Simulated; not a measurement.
# F_N (+1) in a 72-atom cell of AlN (P6_3mc), part 2 of 2

How does the lattice of AlN (P6_3mc) respond to F_N at charge +1, and which states lie at the filling edge? The model is a cell of 72 host atoms with 1 N taken out and 1 F put in.

Plane-wave PAW DFT, r2SCAN; relaxation and single points of a defect supercell at fixed charge in a uniform background.

So far: The starting structure; Relaxing the atoms, r2SCAN.

### Step 2. Relaxing the atoms, r2SCAN (continued)

Level of this step: plane-wave PAW DFT, r2SCAN; relaxation of all atoms of a defect supercell at fixed charge in a uniform background; PAW set soft_1.

The steps of the relaxation:

```
step  energy less that of the first step (eV)  largest force component (eV/Å)
   1                                   0.0000                          4.2511
   2                                  -2.3031                          1.9062
   3                                  -3.3336                          1.2856
   4                                  -3.6384                          0.8049
   5                                  -3.7758                          0.6804
   6                                  -3.8850                          0.1984
   7                                  -3.9002                          0.1369
   8                                  -3.9038                          0.1969
   9                                  -3.9083                          0.0618
  10                                  -3.9098                          0.0213
  11                                  -3.9099                          0.0087
```

The atoms that moved most (Å, from the sites as typed, ahead of the random displacement, the mean shift of all atoms taken out):

```
atom      dx      dy      dz  length
 F35  -0.462  -0.304  -0.361   0.660
Al33  -0.035  -0.026  -0.303   0.306
Al58   0.109   0.079   0.136   0.191
Al26  -0.003  -0.126   0.042   0.133
 N64   0.065   0.038   0.105   0.129
Al34  -0.083   0.062   0.051   0.115
Al69   0.022   0.042   0.047   0.066
Al61   0.046   0.001   0.045   0.064
```

The largest force component ends at 0.0087 eV/Å, within the tolerance of 0.02 eV/Å. The energy fell by 3.91 eV, counted from the randomly displaced start.

Neighbours of F35 at the end:

```
atom  distance (Å)
Al33         1.911
Al26         1.951
Al34         1.994
  N3         2.665
 N11         2.690
 N28         2.695
Al58         2.707
 N36         2.722
```

### Step 3. Levels and charges at this geometry

The relaxed structure is kept and the sampling changed to a 2×2×2 shifted mesh. This run also reports how far each state near the gap is spread, and the spin density at the nuclei.

The sampling is now a 2×2×2 shifted mesh.

qp1_M1.point/input.yaml reads:

```yaml
crystal:
  checkpoint: "../qp1_M1.relax.run"
  host: checkpoint
total_charge: 1
basis:
  ecutwfc: 500
  xc_grid: 2
hamiltonian:
  xc: r2scan
  pseudopotentials: { kind: paw, paw: { folder: soft_1 } }
kpoints:
  mp_grid: { grid: [2, 2, 2], shift: [0.5, 0.5, 0.5] }
magnetization:
  spin_polarized: true
  initial_magnetization: 1
  spin_locking: { lock_magnetization: hard }
scf:
  occupations: { method: fermi_dirac, width: 0.01 }
  max_iter: 80
output:
  forces: true
  eigenvalues: true
  charged_corrections:
    epsilon: [4.49, 4.49, 4.72]
    static_epsilon: [8.15, 8.15, 9.65]
    defect_position: [0.555556, 0.444444, 0.440398]
  eigenstates: { localisation: true }
  populations: true
  efg: {}
checkpoint:
  read: "../qp1_M1.relax.run"
  write: "../qp1_M1.point.run"
  compress: false
  write_wavefunctions: false
  write_every: 100000
```

Command:

```console
dft run input.yaml --threads 4 --pin off --max-ram 7536MiB --backend cpu --events-out ev --progress --plain --runs-dir out
```

Numbers of over 12 decimals in the logs are rounded to 6 here.

The log of the run:

```text
[...]
crystal.checkpoint: the structure is that of <dir>, a `relax` run, at its step 11: its result, under r2scan at a charge of 1 e; 72 atoms read, 0 with a starting moment; crystal.structure_sha256 for this input is
[...]
Crystal: 72 atoms, lattice volume = 748.907 Å³
Basis set: ecut = 500 eV, 18913 PW (Γ), exchange–correlation on 144×144×150 points (8 copies of the dense FFT grid, shifted against one another)
Bands: 217, of which v1, the nominal top of the filled ones, is band 145 counted from 1 (144 counted from 0)
Symmetry: 1 space group operations
[...]
k-points: 4 of 8 (time reversal used)
[...]
Stability of the state it starts from, as read at its close in the collinear treatment: not read, because the mixer in use, unlike msr1, does not test its closes by its own steps (another_mixer); its run was given moments
Starting moments: Σ|m| = 1 μB on 72 of 72 sites; this step starts from the density that it was given
[...]
SCF iter   9: F=-33855.550328 eV  HF=-33855.550328 eV  |F-HF|=1.28e-9  |Δ(HF+E_count)|=   1.13e-8  Δρ=7.37e-7 (↑7.31e-7 ↓7.37e-7)  dr2=1.34e-8  dr2_τ=1.22e-10  dr2_m=3.26e-10  M=1.000 μB ∫|m|=1.076 μB  ethr=2.16e-11  ⟨swp⟩=3.4  Hψ=3786  notcnv=0
SCF 1 converged in 9 iterations: F = -33855.550328 eV  dr2 = 1.34e-8
[...]
this state was not tested for a lower state beside it, because the mixer in use, unlike msr1, does not test its closes by its own steps (another_mixer; see scf.mixing.algorithm and scf.lower_state_search)
SCF converged after 9 iterations
Magnetization: 1.0000 μB (145.0000 up, 144.0000 down)
Absolute magnetization: 1.0818 μB (∫|ρ↑−ρ↓|, with the PAW one-centre terms)
[...]
Per-site moments (μB) at R_I (Å): [(-5.2403706982369165e-5, 0.775288), (-1.825337283502412e-5, 0.777239), (0.00433133, 0.764266), [... 69 left out ...]
Free energy (F): -33855.550328 eV
[...]
Internal energy: -33855.550328 eV  (E = F + TS)
E sigma→0 (E₀):  -33855.550328 eV
Fermi energy:    10.335463 (↑ 10.919590, ↓ 8.888349) eV
[...]
--- Forces (eV/Å), atoms counted from 1 ---
  atom   1  Al     0.02678110    -0.01486582    -0.02241242
  atom   2  Al    -0.02108259     0.01542385    -0.02039885
  [... 23 atoms left out ...]
  atom  26  Al    -0.02191384    -0.01602464    -0.00537011
  atom  27  N      0.04478966    -0.02571473     0.02688722
  [... 4 atoms left out ...]
  atom  32  N     -0.02249992     0.03014318     0.01783968
  atom  33  Al     0.03096004    -0.01919429    -0.01974038
  atom  34  Al    -0.04439641     0.00405234    -0.04230004
  atom  35  F      0.00559917     0.03423117    -0.00831301
  [... 1 atom left out ...]
  atom  37  Al     0.01935723    -0.02395994     0.00240539
  [... 2 atoms left out ...]
  atom  40  N     -0.02225406     0.02353239     0.01258227
  [... 17 atoms left out ...]
  atom  58  Al     0.01961028     0.02769184    -0.01857691
  [... 1 atom left out ...]
  atom  60  N     -0.04771999     0.01526982     0.01015456
  [... 12 atoms left out ...]
  max |Σ_I F_I| component: 1.24e-2 eV/Å
--- PAW observables at the nuclei: V_zz in 10²¹ V/m², potentials from the cell's mean, atoms counted from 1 ---
  [... 50 lines on atoms farther from the defect left out ...]
  atom  26  Al V_zz =    +6.135001   η = 0.1310   by run symmetry: allowed
            electrostatic potential = -1229.968244 V   contact ρ = 10108.557864 e/Å³   contact ρ_s (e/Å³): all electrons +0.131164, valence +0.128166
  atom  27  N  V_zz =    +0.545061   η = 0.2955   by run symmetry: allowed
[...]
atom  32  N  V_zz =    +0.671343   η = 0.4148   by run symmetry: allowed
[...]
atom  33  Al V_zz =    +7.279737   η = 0.0842   by run symmetry: allowed
[...]
atom  34  Al V_zz =    +6.024033   η = 0.0882   by run symmetry: allowed
[...]
atom  35  F  V_zz =   -10.011636   η = 0.1530   by run symmetry: allowed
[...]
atom  37  Al V_zz =    +0.864353   η = 0.7758   by run symmetry: allowed
[...]
atom  40  N  V_zz =    +0.671106   η = 0.2810   by run symmetry: allowed
[...]
atom  58  Al V_zz =    +3.197534   η = 0.0955   by run symmetry: allowed
[...]
atom  60  N  V_zz =    -0.471614   η = 0.8635   by run symmetry: allowed
[...]
F Makov-Payne    = n/a  (the rows are of the electrons' constant alone; dft place-levels tells what screens the charge)
[...]
--- Band table (eV; the first three rows and the last of 8) ---
[...]
[... further k-points left out ...]
--- Löwdin populations: 72 sites ---
  site symbol       q [e]    m [muB]
     0     Al      1.8510     0.0001
     1     Al      1.8552     0.0000
  [... 23 atoms left out ...]
    25     Al      1.8333     0.0680
    26      N      6.0601     0.0107
  [... 4 atoms left out ...]
    31      N      6.0528     0.0249
    32     Al      1.7950     0.0116
    33     Al      1.8541     0.0965
    34      F      7.4310     0.0533
  [... 1 atom left out ...]
    36     Al      1.8806     0.0170
  [... 2 atoms left out ...]
    39      N      6.0540     0.0300
  [... 17 atoms left out ...]
    57     Al      2.1002     0.4323
  [... 1 atom left out ...]
    59      N      6.0609     0.0061
  [... 12 atoms left out ...]
  spilling = 0.008326 (of n_electrons = 289.000000)
```

It took 3.1 min on 4 threads of Arm Neoverse V1, shared host; peak memory 4.6 GiB.

Under r2SCAN at a 2×2×2 shifted mesh the largest force component on this structure is 0.06 eV/Å.

From eigenstates.tsv, first k-point; energies on the run's zero. The participation number counts the atoms that a state is spread over, of 72; bands count from 0.

```
spin  band  energy (eV)  occupation  participation  largest share on  share
down   138        6.335        1.00           39.3               N31   0.05
down   139        6.338        1.00           38.6               N15   0.05
down   140        6.495        1.00           38.8               N39   0.06
down   141        6.522        1.00           40.1               N23   0.05
down   142        6.590        1.00           37.6               N23   0.04
down   143        6.691        1.00           39.6               N51   0.04
down   144       11.209        0.00           10.6              Al58   0.22
down   145       12.780        0.00           45.0              Al58   0.06
down   146       12.845        0.00           55.7              Al34   0.04
down   147       12.971        0.00           65.6              Al58   0.03
down   148       13.071        0.00           59.7              Al58   0.04
  up   139        6.329        1.00           38.3               N31   0.06
  up   140        6.482        1.00           38.9               N39   0.06
  up   141        6.515        1.00           39.6               N23   0.05
  up   142        6.583        1.00           37.4               N23   0.05
  up   143        6.682        1.00           39.2               N51   0.04
  up   144        9.602        1.00            7.4              Al58   0.30
  up   145       12.312        0.00           16.4              Al58   0.15
  up   146       12.752        0.00           40.7              Al58   0.07
  up   147       12.865        0.00           58.0              Al34   0.04
  up   148       12.953        0.00           60.3              Al26   0.03
  up   149       13.029        0.00           67.1               F35   0.02
```

Under r2SCAN at the first k-point of a 2×2×2 shifted mesh, the highest filled state is spin up, spread over 7 of 72 atoms, and the lowest empty one, 1.61 eV above it, is spin down, spread over 11 of 72 atoms.

Löwdin populations of the atoms near the centre, and their excess over far atoms of the same element, which can also hold differences between inequivalent host sites (the log counts sites from 0):

```
atom  distance from the centre (Å)  electrons  excess
 F35                          0.66      7.431       -
Al34                          2.00      1.854  -0.002
Al26                          2.02      1.833  -0.023
Al58                          2.06      2.100   0.244
Al33                          2.21      1.795  -0.061
 N60                          3.05      6.061  -0.002
 N32                          3.06      6.053  -0.010
 N40                          3.07      6.054  -0.009
```

The largest moments in the atoms' spheres: F35 0.06, N64 0.06, Al58 0.05, N67 0.03, N59 0.03, N40 0.02 μB.

Contact couplings A = (2/3) μ0 ge μB gN μN ρs / (2S h), for each element's most abundant magnetic isotope:

```
atom  isotope  distance from the centre (Å)  contact spin density (e/Å³)  A (MHz)
 F35      19F                          0.66                         2.66   1656.6
Al58     27Al                          2.06                         2.57    443.2
Al34     27Al                          2.00                        0.244     42.2
 N64      14N                          3.19                        0.534     25.6
Al26     27Al                          2.02                        0.131     22.7
Al18     27Al                          4.78                       0.0983     17.0
Al10     27Al                          4.78                       0.0918     15.9
 N67      14N                          3.12                        0.312     14.9
Al42     27Al                          4.78                       0.0759     13.1
 N59      14N                          3.11                        0.270     12.9
```

From the caveats of place-levels on the r2SCAN run of this state at a 2×2×2 shifted mesh, each cut to its opening words:

- charge +1 (1 μB): its displacements don't fall off away from the defect: farther atoms stand 0.015 Å off the host's places
- charge +1 (1 μB): flagged: stability check not made

### Step 4. Results

| Property | Result |
| --- | --- |
| charge | +1 |
| total moment | 1.00 μB, locked in the input |
| energy gained in the first finished relaxation of this state as set up | 3.91 eV, from the randomly displaced start |
| largest displacement from the ideal sites | 0.66 Å |
| neighbours of F35 | Al 1.91, Al 1.95, Al 1.99, N 2.66, N 2.69, N 2.70, Al 2.71, N 2.72 Å |
| move of F35 off its site | 0.66 Å |
| highest filled state at the first k-point | spin up, spread over 7 of 72 atoms |
| lowest empty state at the first k-point | 1.61 eV above it, spin down, spread over 11 of 72 atoms |
| largest contact hyperfine coupling | 1657 MHz (19F, F35) |

In words: At charge +1 the cell relaxes by 3.91 eV from its start (a figure that depends in part on that start) in its first finished relaxation; after the last one (r2SCAN) atoms stand up to 0.66 Å from the ideal sites; at the first k-point the highest filled state is spread over 7 of 72 atoms and the lowest empty one lies 1.61 eV above it. place-levels (r2SCAN) holds charge +1 at 1 μB, and puts (+2/+1) at 3.17 eV (no change of the lowest state) and (+1/0) at 2.92 eV (no change of the lowest state) above the valence top, with a gap of 4.88 eV. The energy fell by 3.910 eV from the randomly displaced start; against the sites as typed, F35 ends farthest off, by 0.66 Å, once the mean shift is taken out. F35 ends 0.66 Å from where it was put, so the defect's name tells the start alone. Against a neutral run at the same places, place-levels reads the difference in charge as narrow (1.04 Å where it is widest against the cell, wide from 1.40 Å); the carrier so read can be that of either run. Limits: r2SCAN makes the gap too small and tends to spread out bound carriers.

[Logs are printed without paths, hosts, clocks, repeated set-up lines and the standing remarks that a program may print on its own settings, such as how far it seeks lower states.]

[Hosts, paths, dates, database ids (printed as entryN), source tags and the programs' standing remarks are cut or masked in the printed files.]

[A defect's name tells the site on which it was built; relaxed atoms can leave that site.]

[For some hosts the program warned that the k-mesh of the response run may be too coarse for force constants and the static dielectric constant; such warnings are not shown here.]
